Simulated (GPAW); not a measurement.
**Collinear magnetic orders of Sr3Cr2O8 with GPAW**

Aim: find out whether Sr3Cr2O8 carries moments, and which collinear order costs least.

Program: GPAW 26.7.0. Level of theory: PBE with U = 3.5 eV on Cr d; plane waves with GPAW's PAW setups, scalar-relativistic. Results are calculated unless marked as measured.

### 1. Starting point

Symmetry: R-3m, No. 166, trigonal system. The conventional cell has a = 5.562 Å, b = 5.562 Å, c = 20.221 Å, α = 90.00°, β = 90.00°, γ = 120.00°. Nearest to Sr lie 6 O at 2.61 Å. Nearest to Sr lie 10 O at 2.43 to 2.84 Å. Nearest to Cr lie 4 O at 1.66 to 1.75 Å. Nearest to O lie 1 Cr at 1.66 Å and 1 Sr at 2.43 Å. Nearest to O lie 1 Cr at 1.75 Å and 4 Sr at 2.57 to 2.84 Å. Farther neighbours and most contacts between anions are not listed.

### 2. Order 1, typed as ferro ++

The parallel start comes first: it fits the smallest cell, keeps the most symmetry and shows whether parallel moments form. A Hubbard term is added for the open shell, at a value in common use.

File order1.py:

```python
import json
import numpy as np
from ase import Atoms
from ase.parallel import paropen, parprint
from gpaw import GPAW

atoms = Atoms(['Sr', 'Sr', 'Sr', 'Cr', 'Cr', 'O', 'O', 'O', 'O', 'O', 'O', 'O', 'O'],
    cell=[[2.781, 1.6056111, 6.74033],
         [-2.781, 1.6056111, 6.74033],
         [0.0, -3.2112222, 6.74033]],
    scaled_positions=[[0.0, 0.0, 0.0],
         [0.203, 0.203, 0.203],
         [0.797, 0.797, 0.797],
         [0.405, 0.405, 0.405],
         [0.595, 0.595, 0.595],
         [0.323, 0.323, 0.323],
         [0.677, 0.677, 0.677],
         [0.733, 0.225, 0.733],
         [0.733, 0.733, 0.225],
         [0.225, 0.733, 0.733],
         [0.267, 0.775, 0.267],
         [0.775, 0.267, 0.267],
         [0.267, 0.267, 0.775]],
    pbc=True,
    magmoms=[0.0, 0.0, 0.0, 3.0, 3.0, 0.0, 0.0, 0.0, 0.0, 0.0, 0.0, 0.0, 0.0])
atoms.calc = GPAW(mode={'name': 'pw', 'ecut': 700},
    xc='PBE',
    kpts={'size': (6, 6, 6), 'gamma': True},
    occupations={'name': 'fermi-dirac', 'width': 0.1},
    convergence={'density': 1e-05, 'energy': 1e-05},
    maxiter=200,
    setups={'Cr': ':d,3.5'},
    symmetry={'tolerance': 1e-4},
    txt='order1.txt')
e = atoms.get_potential_energy(force_consistent=True)
res = {'free_energy': e, 'energy_sigma0': atoms.get_potential_energy(), 'fermi_energy': atoms.calc.get_fermi_level()}
res['moments'] = atoms.get_magnetic_moments().tolist()
res['total'] = atoms.get_magnetic_moment()
parprint('site moments (muB):', np.round(res['moments'], 3))
parprint(f"total moment: {res['total']:.3f} muB")
parprint(f'free energy: {e:.6f} eV')
atoms.calc.write('order1.gpw')
with paropen('results.json', 'w') as f:
    json.dump(res, f)
```

On the command line:

```console
$ OMP_NUM_THREADS=1 mpirun -n 4 gpaw python order1.py > order1.log
```

Numbers of over 12 decimals in the logs are rounded to 6 here.

The program printed:

```text
site moments (muB): [-2.000e-03  1.000e-03  1.000e-03  1.437e+00  1.437e+00 -6.500e-02
 -6.500e-02 -7.900e-02 -7.900e-02 -7.900e-02 -7.900e-02 -7.900e-02
 -7.900e-02]
total moment: 2.000 muB
free energy: -89.294265 eV

--- order1.txt ---
Input parameters:
  mode=PW(ecut=700),
  convergence={'density': 1e-05, 'energy': 1e-05},
  kpts=MonkhorstPack(size=(6, 6, 6), gamma=True),
  maxiter=200,
  occupations=Occupations(name='fermi-dirac', width=0.1),
  setups={'Cr': ':d,3.5'},
  symmetry=Symmetry(tolerance=0.0001),
  xc=XC(name='PBE')

Diagonalizing LCAO Hamiltonian
Converting LCAO to pw mode

            Sr

            O
            O
            Cr
        O      O

        O      O
           OCr

            O

            Sr

            Sr

Atoms  # Å, Bohr magnetons
|    | symbol |         x |         y |         z |    initial magnetic moments |
|----|--------|-----------|-----------|-----------|-----------------------------|
|  0 |     Sr |  0.000000 |  0.000000 |  0.000000 | ( 0.0000,  0.0000,  0.0000) |
|  1 |     Sr | -0.000000 | -0.000000 |  4.104861 | ( 0.0000,  0.0000,  0.0000) |
|  2 |     Sr | -0.000000 | -0.000000 | 16.116129 | ( 0.0000,  0.0000,  0.0000) |
|  3 |     Cr | -0.000000 | -0.000000 |  8.189501 | ( 0.0000,  0.0000,  3.0000) |
|  4 |     Cr |  0.000000 |  0.000000 | 12.031489 | ( 0.0000,  0.0000,  3.0000) |
|  5 |      O | -0.000000 | -0.000000 |  6.531380 | ( 0.0000,  0.0000,  0.0000) |
|  6 |      O |  0.000000 | -0.000000 | 13.689610 | ( 0.0000,  0.0000,  0.0000) |
|  7 |      O |  1.412748 | -0.815650 | 11.397898 | ( 0.0000,  0.0000,  0.0000) |
|  8 |      O |  0.000000 |  1.631301 | 11.397898 | ( 0.0000,  0.0000,  0.0000) |
|  9 |      O | -1.412748 | -0.815650 | 11.397898 | ( 0.0000,  0.0000,  0.0000) |
| 10 |      O | -1.412748 |  0.815650 |  8.823092 | ( 0.0000,  0.0000,  0.0000) |
| 11 |      O |  1.412748 |  0.815650 |  8.823092 | ( 0.0000,  0.0000,  0.0000) |
| 12 |      O | -0.000000 | -1.631301 |  8.823092 | ( 0.0000,  0.0000,  0.0000) |

Unit cell  # Å
| periodic |         x |         y |        z |  lengths |    angles |
|----------|-----------|-----------|----------|----------|-----------|
|      yes |  2.781000 |  1.605611 | 6.740330 | 7.466190 | 43.737186 |
|      yes | -2.781000 |  1.605611 | 6.740330 | 7.466190 | 43.737186 |
|      yes |  0.000000 | -3.211222 | 6.740330 | 7.466190 | 43.737186 |

Number of symmetries: 12

BZ-sampling:
  Number of BZ points: 216
  Number of IBZ points: 32

  Monkhorst-Pack size: [6, 6, 6]
  Monkhorst-Pack shift: [0.083333, 0.083333, 0.083333]

K-points  # in reciprocal-cell coordinates
|     |                                coordinates |     weight |
|-----|--------------------------------------------|------------|
|   0 | (  0.00000000,   0.00000000,   0.00000000) | 0.00462963 |
|   1 | (  0.16666667,   0.00000000,  -0.16666667) | 0.02777778 |
|   2 | (  0.16666667,   0.00000000,   0.00000000) | 0.02777778 |
|   3 | (  0.16666667,   0.16666667,  -0.16666667) | 0.02777778 |
|   4 | (  0.16666667,   0.16666667,   0.00000000) | 0.02777778 |
|   5 | (  0.16666667,   0.16666667,   0.16666667) | 0.00925926 |
|   6 | (  0.33333333,  -0.16666667,  -0.16666667) | 0.02777778 |
|   7 | (  0.33333333,   0.00000000,  -0.33333333) | 0.02777778 |
|   8 | (  0.33333333,   0.00000000,  -0.16666667) | 0.05555556 |
|   9 | (  0.33333333,   0.00000000,   0.00000000) | 0.02777778 |
| ... |                                            |            |
|  31 | (  0.50000000,   0.50000000,   0.50000000) | 0.00462963 |

Plane wave coefficients: 7610
Cutoff: 700.0 eV

Spin-components: 2 (collinear spins)
Bands:           62
Projectors:      67
Spin-degeneracy: 1
Datatype:        complex128

Parallelization:
  kpt:    4
  domain: 1
  band:   1

Density:
  Valence electrons: 90.0
  Components: 2
  Grid points: [48 48 48]
  Charge: 0.0  # |e|

Potential:
  Grid points: [48 48 48]

species:
  Sr:
    name:    Strontium
    Z:       38.0
    valence: 10
    core:    28
    charge:  0.0  # [|e|]
    compensation charges:
      type: gauss
      rc: 0.40  # [Å]
      lmax: 2
    cutoffs:
      filter: 2.39  # [Å]
      core: 1.85  # [Å]
    projectors
    | kind |    occ | energy [eV] | rcut [Å] |
    |------|--------|-------------|----------|
    |   4s |  2.000 |     -40.883 |    1.291 |
    |   5s |  2.000 |      -3.525 |    1.291 |
    |   4p |  6.000 |     -22.826 |    1.291 |
    |    p |        |       4.386 |    1.291 |
    |    d |        |       0.000 |    1.254 |

    Using partial waves for Sr as LCAO basis

  Cr:
    name:    Chromium
    Z:       24.0
    valence: 6
    core:    18
    charge:  0.0  # [|e|]
    Hubbard: {U: 3.5,  # eV
              l: 2,
              scale: True}
    compensation charges:
      type: gauss
      rc: 0.35  # [Å]
      lmax: 2
    cutoffs:
      filter: 2.14  # [Å]
      core: 3.04  # [Å]
    projectors
    | kind |    occ | energy [eV] | rcut [Å] |
    |------|--------|-------------|----------|
    |   4s |  1.000 |      -4.007 |    1.164 |
    |   4p |  0.000 |      -0.989 |    1.217 |
    |   3d |  5.000 |      -2.913 |    1.111 |
    |    s |        |      23.205 |    1.164 |
    |    p |        |      26.223 |    1.217 |
    |    d |        |      24.299 |    1.111 |

    Using partial waves for Cr as LCAO basis

  O:
    name:    Oxygen
    Z:       8.0
    valence: 6
    core:    2
    charge:  0.0  # [|e|]
    compensation charges:
      type: gauss
      rc: 0.21  # [Å]
      lmax: 2
    cutoffs:
      filter: 1.17  # [Å]
      core: 0.83  # [Å]
    projectors
    | kind |    occ | energy [eV] | rcut [Å] |
    |------|--------|-------------|----------|
    |   2s |  2.000 |     -23.961 |    0.688 |
    |   2p |  4.000 |      -9.029 |    0.598 |
    |    s |        |       3.251 |    0.688 |
    |    p |        |      18.182 |    0.598 |
    |    d |        |       0.000 |    0.619 |

    Using partial waves for O as LCAO basis

Reference energy: -332981.883332  # eV

eigensolver:
  PPCG
  Converge bands: occupied
  niter=2

density mixing:
  MSR1-Mixer
  Pratt-step length: 0.05
  Maximum mixing coefficient: 0.75
  Old densities: 10
  SVD Regularization: 0.005
  Good broyden scale: 1.0
  Trust region scale: 1.0
  Backstep threshold: 4.0
  History deletion threshold: 6.0
  Fourier metric: weight=20.0, sigma=0.015

occupation numbers:
  Fermi-Dirac:
    width: 0.1000  # eV

poisson solver:
  ecut: 5600.0  # eV

xc functional:
  name: PBE with 2 nearest neighbor stencil

convergence criteria:
- Maximum integral of absolute [dens]ity change: 1e-05 electrons / valence electron
- Maximum [total energy] change in last 3 cyles: 1e-05 eV / valence electron
- Maximum integral of absolute [eigenst]ate change: 4e-08 eV^2 / valence electron
maximum number of iterations: 200

SCF iterations
|iter     |      energy | eigst |  dens |  magmom |
|---------|-------------|-------|-------|---------|
|iter:   1|       0s |  -97.006274 | +0.41 |       |  +5.9812|
|iter:   2|      29s |  -93.341042 | -0.88 | -0.71 |  +5.7821|
|iter:   3|      59s |  -88.851726 | -0.63 | -0.80 |  +4.7820|
|iter:   4|      89s |  -88.775716 | -1.26 | -1.10 |  +3.8856|
|iter:   5|     120s |  -88.876253 | -1.78 | -1.25 |  +3.1876|
|iter:   6|     149s |  -89.150846 | -2.02 | -1.50 |  +2.3665|
|iter:   7|     176s |  -89.156873 | -2.42 | -1.85 |  +2.0609|
|iter:   8|     204s |  -89.180050 | -3.35 | -2.27 |  +2.0045|
|iter:   9|     232s |  -89.202452 | -3.43 | -2.45 |  +1.9843|
|iter:  10|     259s |  -89.204870 | -3.97 | -2.66 |  +1.9872|
|iter:  11|     287s |  -89.205168 | -4.10 | -2.84 |  +2.0016|
|iter:  12|     314s |  -89.205478c| -4.97 | -3.30 |  +2.0015|
|iter:  13|     342s |  -89.205526c| -5.40 | -3.68 |  +2.0004|
|iter:  14|     370s |  -89.205506c| -6.00 | -4.04 |  +1.9997|
|iter:  15|     397s |  -89.205501c| -6.45 | -4.55 |  +1.9999|
|iter:  16|     427s |  -89.205502c| -6.94 | -5.05c|  +2.0000|
|iter:  17|     457s |  -89.205502c| -7.40c| -5.25c|  +2.0000|

Converged in 17 steps
Energy contributions relative to reference atoms: (reference = -332981.883332)

Energy contributions:
  Kinetic:          49.323453
  Coulomb:         -65.842800
  Zero:              1.727115
  External:          0.000000
  Xc:              -74.324506
  Entropy:          -0.177527
  Spinorbit:         0.000000
  ----------------------------
  Free energy:     -89.294265
  Extrapolated:    -89.205502

dipole moment: (0.000000, 0.000000, -79.361877)  # |e|*Ang

Total magnetic moment: (0.000000, 0.000000, 2.000002)

Local magnetic moments
|        x |        y |         z |
|----------|----------|-----------|
| 0.000000 | 0.000000 | -0.001697 |  # Sr   0
| 0.000000 | 0.000000 |  0.000934 |  # Sr   1
| 0.000000 | 0.000000 |  0.000934 |  # Sr   2
| 0.000000 | 0.000000 |  1.437193 |  # Cr   3
| 0.000000 | 0.000000 |  1.437193 |  # Cr   4
| 0.000000 | 0.000000 | -0.064659 |  # O    5
| 0.000000 | 0.000000 | -0.064659 |  # O    6
| 0.000000 | 0.000000 | -0.079164 |  # O    7
| 0.000000 | 0.000000 | -0.079164 |  # O    8
| 0.000000 | 0.000000 | -0.079164 |  # O    9
| 0.000000 | 0.000000 | -0.079164 |  # O   10
| 0.000000 | 0.000000 | -0.079164 |  # O   11
| 0.000000 | 0.000000 | -0.079164 |  # O   12

Fermi level: 5.290
Eigenvalues  # (at kpt = [0.000, 0.000, 0.000])
| band index |      eig [eV] | occ [0-1] |      eig [eV] | occ [0-1] |
|------------|---------------|-----------|---------------|-----------|
|          0 |       -28.216 |     1.000 |       -28.218 |     1.000 |
|        ... |               |           |               |           |
|         37 |         2.929 |     1.000 |         2.850 |     1.000 |
|         38 |         3.536 |     1.000 |         3.409 |     1.000 |
|         39 |         3.536 |     1.000 |         3.409 |     1.000 |
|         40 |         3.585 |     1.000 |         3.450 |     1.000 |
|         41 |         3.586 |     1.000 |         3.450 |     1.000 |
|         42 |         3.886 |     1.000 |         3.696 |     1.000 |
|         43 |         4.169 |     1.000 |         3.973 |     1.000 |
|         44 |         5.092 |     0.879 |         8.530 |     0.000 |
|         45 |         5.093 |     0.877 |         8.530 |     0.000 |
|         46 |         5.291 |     0.496 |         8.665 |     0.000 |
|         47 |         5.293 |     0.493 |         8.667 |     0.000 |
|         48 |         7.993 |     0.000 |         8.675 |     0.000 |
|         49 |         8.245 |     0.000 |         9.058 |     0.000 |
|         50 |         8.247 |     0.000 |         9.058 |     0.000 |
|         51 |         8.371 |     0.000 |         9.229 |     0.000 |
|         52 |         8.387 |     0.000 |         9.261 |     0.000 |
|        ... |               |           |               |           |
|         61 |        12.701 |     0.000 |        12.730 |     0.000 |

No gap
No difference between direct/indirect transitions
```

Elapsed: 8.6 min, on 4 MPI ranks of Arm Neoverse V1, shared host; peak memory 2.5 GiB; 34 min of CPU time.

Spin moment in the augmentation sphere by atom:

```tsv
atom	spin moment in the augmentation sphere (μB)
Sr1	0.00
Sr2	0.00
Sr3	0.00
Cr4	1.44
Cr5	1.44
O6	-0.06
O7	-0.06
O8	-0.08
O9	-0.08
O10	-0.08
O11	-0.08
O12	-0.08
O13	-0.08
```

This step gave:

```
magnetization : 2.000 μB
final state   : ferromagnetic
```

After 17 cycles the largest moment stands at 1.44 μB.

[end of part 1 of 2]

[Logs and program files are shortened in this print: banners, set-up blocks, solver, clock and traceback lines can be left out without a mark of their own.]

[Logs are printed without paths, hosts, clocks, repeated set-up lines and the standing remarks that a program may print on its own settings, such as how far it seeks lower states.]

[Hosts, paths, dates, database ids (printed as entryN), source tags and the programs' standing remarks are cut or masked in the printed files.]

[Where a cell is said to come from a database of computed structures, the database is the Materials Project.]
